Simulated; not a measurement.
# Optical spectrum of HgS (Metacinnabar), level by level

Settings are changed, step by step, from a base run on HgS (Metacinnabar).

Method: DFT, PBE, plane-wave PAW, default files, scalar-relativistic, independent-particle optical response without local fields.

### Step 1. The starting structure

Symmetry: F-43m, No. 216, cubic system. Conventional cell: a = 5.852 Å, b = 5.852 Å, c = 5.852 Å, α = 90.00°, β = 90.00°, γ = 90.00°. Nearest to Hg lie 4 S at 2.53 Å. Nearest to S lie 4 Hg at 2.53 Å. Farther neighbours and most contacts between anions are not listed.

### Step 2. Spectrum

The spectrum is a sum over vertical transitions between filled and empty bands at the fixed density, so many empty bands are needed.

input.yaml

```yaml
crystal:
  lattice:
    - [0.0, 2.92585, 2.92585]
    - [2.92585, 0.0, 2.92585]
    - [2.92585, 2.92585, 0.0]
  atoms:
    - { symbol: Hg, position: [0.0, 0.0, 0.0] }
    - { symbol: S, position: [0.75, 0.75, 0.75] }
kpoints:
  mp_grid: { grid: [9, 9, 9] }
scf:
  occupations: { method: fermi_dirac, width: 0.05 }
hamiltonian:
  xc: pbe
  pseudopotentials: { kind: paw }
output:
  optics:
    e_range: [0, 22]
    de: 0.05
    sigma: 0.15
    drude_damping: 0.1
    nscf_kmesh: { grid: [14, 14, 14] }
    bands: { spectra_wanted_up_to: 22 }
```

On the command line:

```bash
dft run input.yaml --threads 4 --pin off --max-ram 8192MiB --backend cpu --events-out ev --progress --plain --runs-dir out
```

Numbers of over 12 decimals in the logs are rounded to 6 here.

Log:

```text
[...]
Crystal: 2 atoms, lattice volume = 50.094 Å³
Basis set: ecut = 420 eV, 941 PW (Γ)
Bands: 17, of which v1, the nominal top of the filled ones, is band 13 counted from 1 (12 counted from 0)
[...]
Space group: F-43m (ITA 216), of the structure as read, at distance tolerance 3.7e-5 Å
k-points: 35 of 729 (time reversal used)
[...]
preconditioner: auto → none  [insulator: Δε(μ)=0.701 eV  Ē_g=11.489 eV  σ=0.050 eV  W_gap=0.80  n_scr=14 (ndim 8)  ℏωp=22.3 eV  f_vac=0.120  D(μ)=0.05/eV (n_scr^D=0)  ε∞_Penn≈4.8]
[...]
SCF 1 converged in 8 iterations: F = -14715.765348 eV  dr2 = 2.17e-12
[...]
SCF converged after 8 iterations
Free energy (F): -14715.765348 eV
[...]
Fermi energy:    8.404361 eV
[...]
(head of the table of spectra)
# intraband_term = drude
# n_periodic_directions = 3
# eps1_interband_at_0(xx yy zz xy xz yz) = 16.543179 16.543179 16.543179 -0.000000 -0.000000 0.000000
# eps1_interband_at_0_completed(xx yy zz) = 16.600290 16.600290 16.600290
# k_sum = mesh_cells
# eps2_relative_error = 0.0002
# drude_weight_relative_error = 0.0069
# eps1_interband_at_0_relative_error = 0.0060
# f_sum_interband_n_eff(xx yy zz) = 18.186933 18.186933 18.186933
# f_sum_interband_n_eff_momentum_only(xx yy zz) = 14.286157 14.286157 14.286157
# fermi_ev = 8.472509
# fermi_mp_grid = 14 14 14
# fermi_mp_shift = 0 0 0
# occupation_method = fermi_dirac
# smearing_width_ev = 5e-2
# drude_damping_ev = 1e-1
# drude_plasma_energy_squared_ev2(xx yy zz xy xz yz) = 0.112913 0.112913 0.112913 -0.000000 0.000000 -0.000000
# drude_plasma_energy_ev(xx yy zz) = 0.336025 0.336025 0.336025
# f_sum_intraband_n_eff(xx yy zz) = 0.004102 0.004102 0.004102
# f_sum_n_eff(xx yy zz) = 18.191035 18.191035 18.191035 of n_electrons = 26.000000
```

Wall time 29 s (4 threads of Intel Xeon Platinum 8488C (Sapphire Rapids), shared host); peak memory 1.3 GiB.

Read-outs, printed or worked out from the files:

```
main peak of the optical conductivity above 1 eV, first axis : 6.988 eV
Drude plasma energy, first axis                              : 0.3360 eV
bands summed                                                 : 44
spectra valid up to                                          : 35.47 eV
program's estimate of the k-sum error in Im epsilon          : 0.02 %
electrons in the f-sum                                       : 18.19
```

The Im ε, any direction has structure finer than the step of the table below, so its rows give means over 0.5 eV, whole bins alone (the curve runs from 0.3 to 22 eV). Peaks (eV: height): 2.70: 7.93, 5.55: 9.63, 6.95: 9.56.

Im ε, any direction against photon energy; means over each step:

photon energy (eV), Im ε, any direction and a bar:
```
      1.0       4.13 #############
      1.5       4.04 #############
      2.0       4.61 ###############
      2.5       6.82 #######################
      3.0       6.76 #######################
      3.5       5.23 #################
      4.0       4.45 ###############
      4.5       4.20 ##############
      5.0       4.57 ###############
      5.5       8.44 #############################
      6.0       6.71 #######################
      6.5       5.67 ###################
      7.0       8.64 ##############################
      7.5       6.65 #######################
      8.0       5.87 ####################
      8.5       3.79 ############
      9.0       3.44 ###########
      9.5       3.04 #########
     10.0       2.62 ########
     10.5       1.82 #####
     11.0       1.50 ####
     11.5       1.70 ####
     12.0       1.25 ###
     12.5       1.71 ####
     13.0       1.69 ####
     13.5       1.27 ###
     14.0       0.93 ##
     14.5       0.83 #
     15.0       0.69 #
     15.5       0.67 #
     16.0       0.68 #
     16.5       0.60 
     17.0       0.58 
     17.5       0.79 #
     18.0       1.15 ##
     18.5       1.12 ##
     19.0       0.78 #
     19.5       0.68 #
     20.0       0.59 
     20.5       0.52 
     21.0       0.62 
     21.5       0.50
```

### Step 3. Sum at the mesh points, 14×14×14

How good is the plain sum over mesh points?

input.yaml, as its differences from that of step 2:

```diff
@@ -22,2 +22,3 @@
     nscf_kmesh: { grid: [14, 14, 14] }
+    kdotp_interpolation: "off"
     bands: { spectra_wanted_up_to: 22 }
```

Log:

```text
[...]
Crystal: 2 atoms, lattice volume = 50.094 Å³
Basis set: ecut = 420 eV, 941 PW (Γ)
Bands: 17, of which v1, the nominal top of the filled ones, is band 13 counted from 1 (12 counted from 0)
[...]
k-points: 35 of 729 (time reversal used)
[...]
SCF 1 converged in 8 iterations: F = -14715.765348 eV  dr2 = 2.17e-12
[...]
SCF converged after 8 iterations
Free energy (F): -14715.765348 eV
[...]
Fermi energy:    8.404361 eV
[...]
(head of the table of spectra)
# intraband_term = drude
# n_periodic_directions = 3
[...]
# eps1_interband_at_0_completed(xx yy zz) = 13.833742 13.833742 13.833742
# k_sum = mesh_points (output.optics.kdotp_interpolation: off)
# f_sum_interband_n_eff(xx yy zz) = 18.191796 18.191796 18.191796
# f_sum_interband_n_eff_momentum_only(xx yy zz) = 14.290932 14.290932 14.290932
# fermi_ev = 8.460217
# fermi_mp_grid = 14 14 14
# fermi_mp_shift = 0 0 0
# occupation_method = fermi_dirac
# smearing_width_ev = 5e-2
# intraband_participation_number = 22.364931 of 2744 mesh points
# intraband_mesh_spread = 2.046457
# drude_damping_ev = 1e-1
[...]
# drude_plasma_energy_ev(xx yy zz) = 0.150683 0.150683 0.150683
# intraband_mesh_error_estimate(xx yy zz lowest highest) = -0.674232 -0.674232 -0.674232 -0.674232 -0.674232
# f_sum_intraband_n_eff(xx yy zz) = 0.000825 0.000825 0.000825
# f_sum_n_eff(xx yy zz) = 18.192713 18.192713 18.192713 of n_electrons = 26.000000
```

Elapsed: 8.3 s, on 4 threads; peak memory 0.6 GiB; 30 s of CPU time.

Read-outs, printed or worked out from the files:

- Drude plasma energy, first axis: 0.1507 eV
- spectra valid up to: 35.64 eV

The sum runs over mesh points 0.13 Å⁻¹ apart with no interpolation, so peaks are partly noise of the mesh, and the Drude plasma energy, a sum over the Fermi surface, isn't converged.

The Im ε has structure finer than the step of the table below, so its rows give means over 0.5 eV, whole bins alone (the curve runs from 0.3 to 22 eV). Peaks (eV: height): base run 2.70: 7.93, 5.55: 9.63, 6.95: 9.56; sum at the mesh points, 14×14×14 0.45: 8.56, 2.85: 8.43, 3.35: 6.30, 4.80: 5.50, 5.70: 9.23, 6.95: 9.71, 7.75: 7.24.

The runs together. Table of Im ε by photon energy; means over each step:

| photon energy (eV) | base run | sum at the mesh points, 14×14×14 |
| --- | --- | --- |
| 1.0 | 4.13 | 3.94 |
| 1.5 | 4.04 | 3.91 |
| 2.0 | 4.61 | 4.64 |
| 2.5 | 6.82 | 6.78 |
| 3.0 | 6.76 | 6.89 |
| 3.5 | 5.23 | 5.26 |
| 4.0 | 4.45 | 4.64 |
| 4.5 | 4.20 | 3.92 |
| 5.0 | 4.57 | 4.50 |
| 5.5 | 8.44 | 8.65 |
| 6.0 | 6.71 | 6.67 |
| 6.5 | 5.67 | 5.66 |
| 7.0 | 8.64 | 8.71 |
| 7.5 | 6.65 | 6.56 |
| 8.0 | 5.87 | 5.91 |
| 8.5 | 3.79 | 3.89 |
| 9.0 | 3.44 | 3.36 |
| 9.5 | 3.04 | 3.05 |
| 10.0 | 2.62 | 2.67 |
| 10.5 | 1.82 | 1.79 |
| 11.0 | 1.50 | 1.50 |
| 11.5 | 1.70 | 1.71 |
| 12.0 | 1.25 | 1.23 |
| 12.5 | 1.71 | 1.72 |
| 13.0 | 1.69 | 1.71 |
| 13.5 | 1.27 | 1.27 |
| 14.0 | 0.934 | 0.887 |
| 14.5 | 0.827 | 0.855 |
| 15.0 | 0.691 | 0.683 |
| 15.5 | 0.669 | 0.689 |
| 16.0 | 0.680 | 0.669 |
| 16.5 | 0.597 | 0.601 |
| 17.0 | 0.582 | 0.588 |
| 17.5 | 0.790 | 0.782 |
| 18.0 | 1.15 | 1.15 |
| 18.5 | 1.12 | 1.11 |
| 19.0 | 0.778 | 0.791 |
| 19.5 | 0.679 | 0.660 |
| 20.0 | 0.594 | 0.598 |
| 20.5 | 0.522 | 0.546 |
| 21.0 | 0.620 | 0.600 |
| 21.5 | 0.503 | 0.503 |

The Drude plasma energy along the first axis goes from 0.336 to 0.151 eV, in 29 % of the base run's time.

### Step 4. Norm-conserving files

The geometry of step 2 again, with the potentials and the cutoff changed.

Another family of potentials for the same physics.

This step: DFT, PBE, plane waves, norm-conserving files, scalar-relativistic, independent-particle optical response without local fields.

input.yaml, as its differences from that of step 3:

```diff
@@ -14,3 +14,3 @@
   xc: pbe
-  pseudopotentials: { kind: paw }
+  pseudopotentials: { kind: nc }
 output:
@@ -22,3 +22,2 @@
     nscf_kmesh: { grid: [14, 14, 14] }
-    kdotp_interpolation: "off"
     bands: { spectra_wanted_up_to: 22 }
```

The cutoff isn't typed and follows the default for these files.

Log:

```text
[...]
Crystal: 2 atoms, lattice volume = 50.094 Å³
Basis set: ecut = 897.975746 eV, 3119 PW (Γ)
Bands: 17, of which v1, the nominal top of the filled ones, is band 13 counted from 1 (12 counted from 0)
[...]
k-points: 35 of 729 (time reversal used)
[...]
SCF 1 converged in 7 iterations: F = -4830.428186 eV  dr2 = 3.68e-9
[...]
SCF converged after 7 iterations
Free energy (F): -4830.428186 eV
[...]
Fermi energy:    8.425580 eV
[...]
(head of the table of spectra)
# intraband_term = drude
# n_periodic_directions = 3
[...]
# eps1_interband_at_0_completed(xx yy zz) = 16.657244 16.657244 16.657244
# k_sum = mesh_cells
# eps2_relative_error = 0.0003
# drude_weight_relative_error = 0.0072
# eps1_interband_at_0_relative_error = 0.0064
# f_sum_interband_n_eff(xx yy zz) = 18.636577 18.636577 18.636577
# f_sum_interband_n_eff_momentum_only(xx yy zz) = 19.310087 19.310087 19.310087
# fermi_ev = 8.493221
# fermi_mp_grid = 14 14 14
# fermi_mp_shift = 0 0 0
# occupation_method = fermi_dirac
# smearing_width_ev = 5e-2
# drude_damping_ev = 1e-1
[...]
# drude_plasma_energy_ev(xx yy zz) = 0.336811 0.336811 0.336811
# f_sum_intraband_n_eff(xx yy zz) = 0.004121 0.004121 0.004121
# f_sum_n_eff(xx yy zz) = 18.640699 18.640699 18.640699 of n_electrons = 26.000000
```

Wall time 36 s (4 threads); peak memory 1.7 GiB; 2.4 min of CPU time.

Numbers from this step:

```
main peak of the optical conductivity above 1 eV, first axis : 6.990 eV
Drude plasma energy, first axis                              : 0.3368 eV
bands summed                                                 : 45
spectra valid up to                                          : 36.44 eV
program's estimate of the k-sum error in Im epsilon          : 0.03 %
electrons in the f-sum                                       : 18.64
```

The Im ε has structure finer than the step of the table below, so its rows give means over 0.5 eV, whole bins alone (the curve runs from 0.3 to 22 eV). Peaks (eV: height): base run 2.70: 7.93, 5.55: 9.63, 6.95: 9.56; norm-conserving files 2.70: 7.93, 5.55: 9.59, 7.00: 9.57.

The runs together. Im ε against photon energy; means over each step:

| photon energy (eV) | base run | norm-conserving files |
| --- | --- | --- |
| 1.0 | 4.13 | 4.15 |
| 1.5 | 4.04 | 4.05 |
| 2.0 | 4.61 | 4.63 |
| 2.5 | 6.82 | 6.84 |
| 3.0 | 6.76 | 6.75 |
| 3.5 | 5.23 | 5.22 |
| 4.0 | 4.45 | 4.44 |
| 4.5 | 4.20 | 4.20 |
| 5.0 | 4.57 | 4.57 |
| 5.5 | 8.44 | 8.41 |
| 6.0 | 6.71 | 6.71 |
| 6.5 | 5.67 | 5.66 |
| 7.0 | 8.64 | 8.65 |
| 7.5 | 6.65 | 6.66 |
| 8.0 | 5.87 | 5.91 |
| 8.5 | 3.79 | 3.81 |
| 9.0 | 3.44 | 3.46 |
| 9.5 | 3.04 | 3.05 |
| 10.0 | 2.62 | 2.61 |
| 10.5 | 1.82 | 1.82 |
| 11.0 | 1.50 | 1.51 |
| 11.5 | 1.70 | 1.71 |
| 12.0 | 1.25 | 1.26 |
| 12.5 | 1.71 | 1.72 |
| 13.0 | 1.69 | 1.70 |
| 13.5 | 1.27 | 1.28 |
| 14.0 | 0.934 | 0.944 |
| 14.5 | 0.827 | 0.836 |
| 15.0 | 0.691 | 0.700 |
| 15.5 | 0.669 | 0.680 |
| 16.0 | 0.680 | 0.690 |
| 16.5 | 0.597 | 0.605 |
| 17.0 | 0.582 | 0.591 |
| 17.5 | 0.790 | 0.798 |
| 18.0 | 1.15 | 1.16 |
| 18.5 | 1.12 | 1.14 |
| 19.0 | 0.778 | 0.788 |
| 19.5 | 0.679 | 0.687 |
| 20.0 | 0.594 | 0.601 |
| 20.5 | 0.522 | 0.528 |
| 21.0 | 0.620 | 0.628 |
| 21.5 | 0.503 | 0.510 |

The conductivity's main peak above 1 eV stays at 6.99 eV and the Drude plasma energy along the first axis goes from 0.336 to 0.337 eV, at 1.3 times the base run's time.

### Step 5. Runs side by side

Times are for 4 threads of Intel Xeon Platinum 8488C (Sapphire Rapids), shared host. Results by setting:

| no. | run | Drude plasma energy, first axis (eV) | time | memory (GiB) |
| --- | --- | --- | --- | --- |
| 1 | spectrum | 0.3360 | 29 s | 1.3 |
| 2 | sum at the mesh points, 14×14×14 (k not converged) | 0.1507 | 8.3 s | 0.60 |
| 3 | norm-conserving files | 0.3368 | 36 s | 1.7 |

### Step 6. Outcome

```yaml
main_peak_of_the_optical_conductivity_above_1_ev_first_axis: 6.99 eV
drude_plasma_energy_first_axis: 0.336 eV
```

**Reading.** The Drude plasma energy along the first axis moves most in “sum at the mesh points, 14×14×14” (-55 %). It changes by under 1 % in “norm-conserving files”. Along x the bare Drude plasma energy is 0.3 eV; Re ε first rises through zero at 12.06 eV, higher, since interband strength adds to the carriers'. Across the runs of step 5 the Drude plasma energy, first axis runs from 0.151 eV (sum at the mesh points, 14×14×14 (k not converged)) to 0.337 eV (norm-conserving files), while the wall time spans a factor of 4.4. In the base run ε includes the program's bounded estimate of what the bands above those summed add. The carriers' damping of 0.1 eV is typed, not computed; at 0.8 eV the carriers give 1 % of Im ε along the first axis; the rest comes from the sum over bands, which at low energy also holds close bands and the noise of the mesh. Spin-orbit coupling is left out although heavy atoms are present. Bands touch or overlap by little at this level, so the carriers are few and their weight hangs on smearing, mesh and functional. The Fermi-Dirac width of 0.05 eV acts as an electron temperature of 580 K in the carriers' term.

[Logs are printed without paths, hosts, clocks, repeated set-up lines and the standing remarks that a program may print on its own settings, such as how far it seeks lower states.]

[Hosts, paths, dates, database ids (printed as entryN), source tags and the programs' standing remarks are cut or masked in the printed files.]
